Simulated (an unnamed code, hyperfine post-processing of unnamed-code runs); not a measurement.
# LiFeSiO4: working out a paramagnetic 7Li shift

A spin-polarised calculation (DFT, PBEsol+U, plane-wave PAW, default files (PAW set soft_2), collinear spin, scalar-relativistic; the unnamed code) with all Fe moments parallel (S = 2.5 each) puts a spin density ρ↑ − ρ↓ of 0.01677 e/Å³, counted along the moments, at one Li nucleus (4 Fe through links of 118° (4)). Take g = 2, spin-only moments and Θ = 0 K (a pure Curie law); γ/2π of 7Li is 16.5483 MHz/T.

**Task.** Find the contact field, the hyperfine constant and the contact shift at 340 K and 380 K, supposing that the crystal is a paramagnet with these local moments at both.

1. A spin density ρ_s carries a moment density μB ρ_s, and the contact field is B_c = (2μ₀/3) μB ρ_s. For 1 e/Å³ that is 7.769 T, so B_c = 0.1303 T.

2. With H = A S·I summed over the ions, A = γB_c/(2πS) = 16.5483 × 0.1303 / 2.5 = 0.862 MHz.

3. In a field B0 the paramagnet reaches only a fraction of saturation, M/M_sat = g μB (S + 1) B0 / [3 k_B (T − Θ)]. At 340 K this is 4.6098e-03 per tesla, or 4.33 % at 9.4 T.

4. The shift is that fraction of B_c over B0, so B0 drops out: δ = 0.1303 × 4.6098e-03 × 10⁶ = 601 ppm at 340 K.

5. At 380 K it scales by (340 − Θ)/(380 − Θ) = 0.895, to 537 ppm.

6. The sign says that the spin at the nucleus is parallel to the Fe moments, as where half-filled orbitals delocalise onto the site. Over this level and the 2 others of the session's ladder with the same moment and an open gap (any hybrids aside), the field runs from 0.0998 to 0.130 T. Spin flips in this cell gave a rough Θ of -129 K, not relied on, which would scale the first shift by 0.72. Orbital and pseudocontact parts are not included.

The run (unnamed code, SCF and fields at the nuclei, PBEsol+U, spin-polarised, LiFeSiO4, 21 atoms, k-mesh 5×5×2, cutoff 420 eV) took 27 s on 4 threads of Arm Neoverse V2, shared host.

[Hosts, paths, dates, database ids (printed as entryN), source tags and the programs' standing remarks are cut or masked in the printed files.]
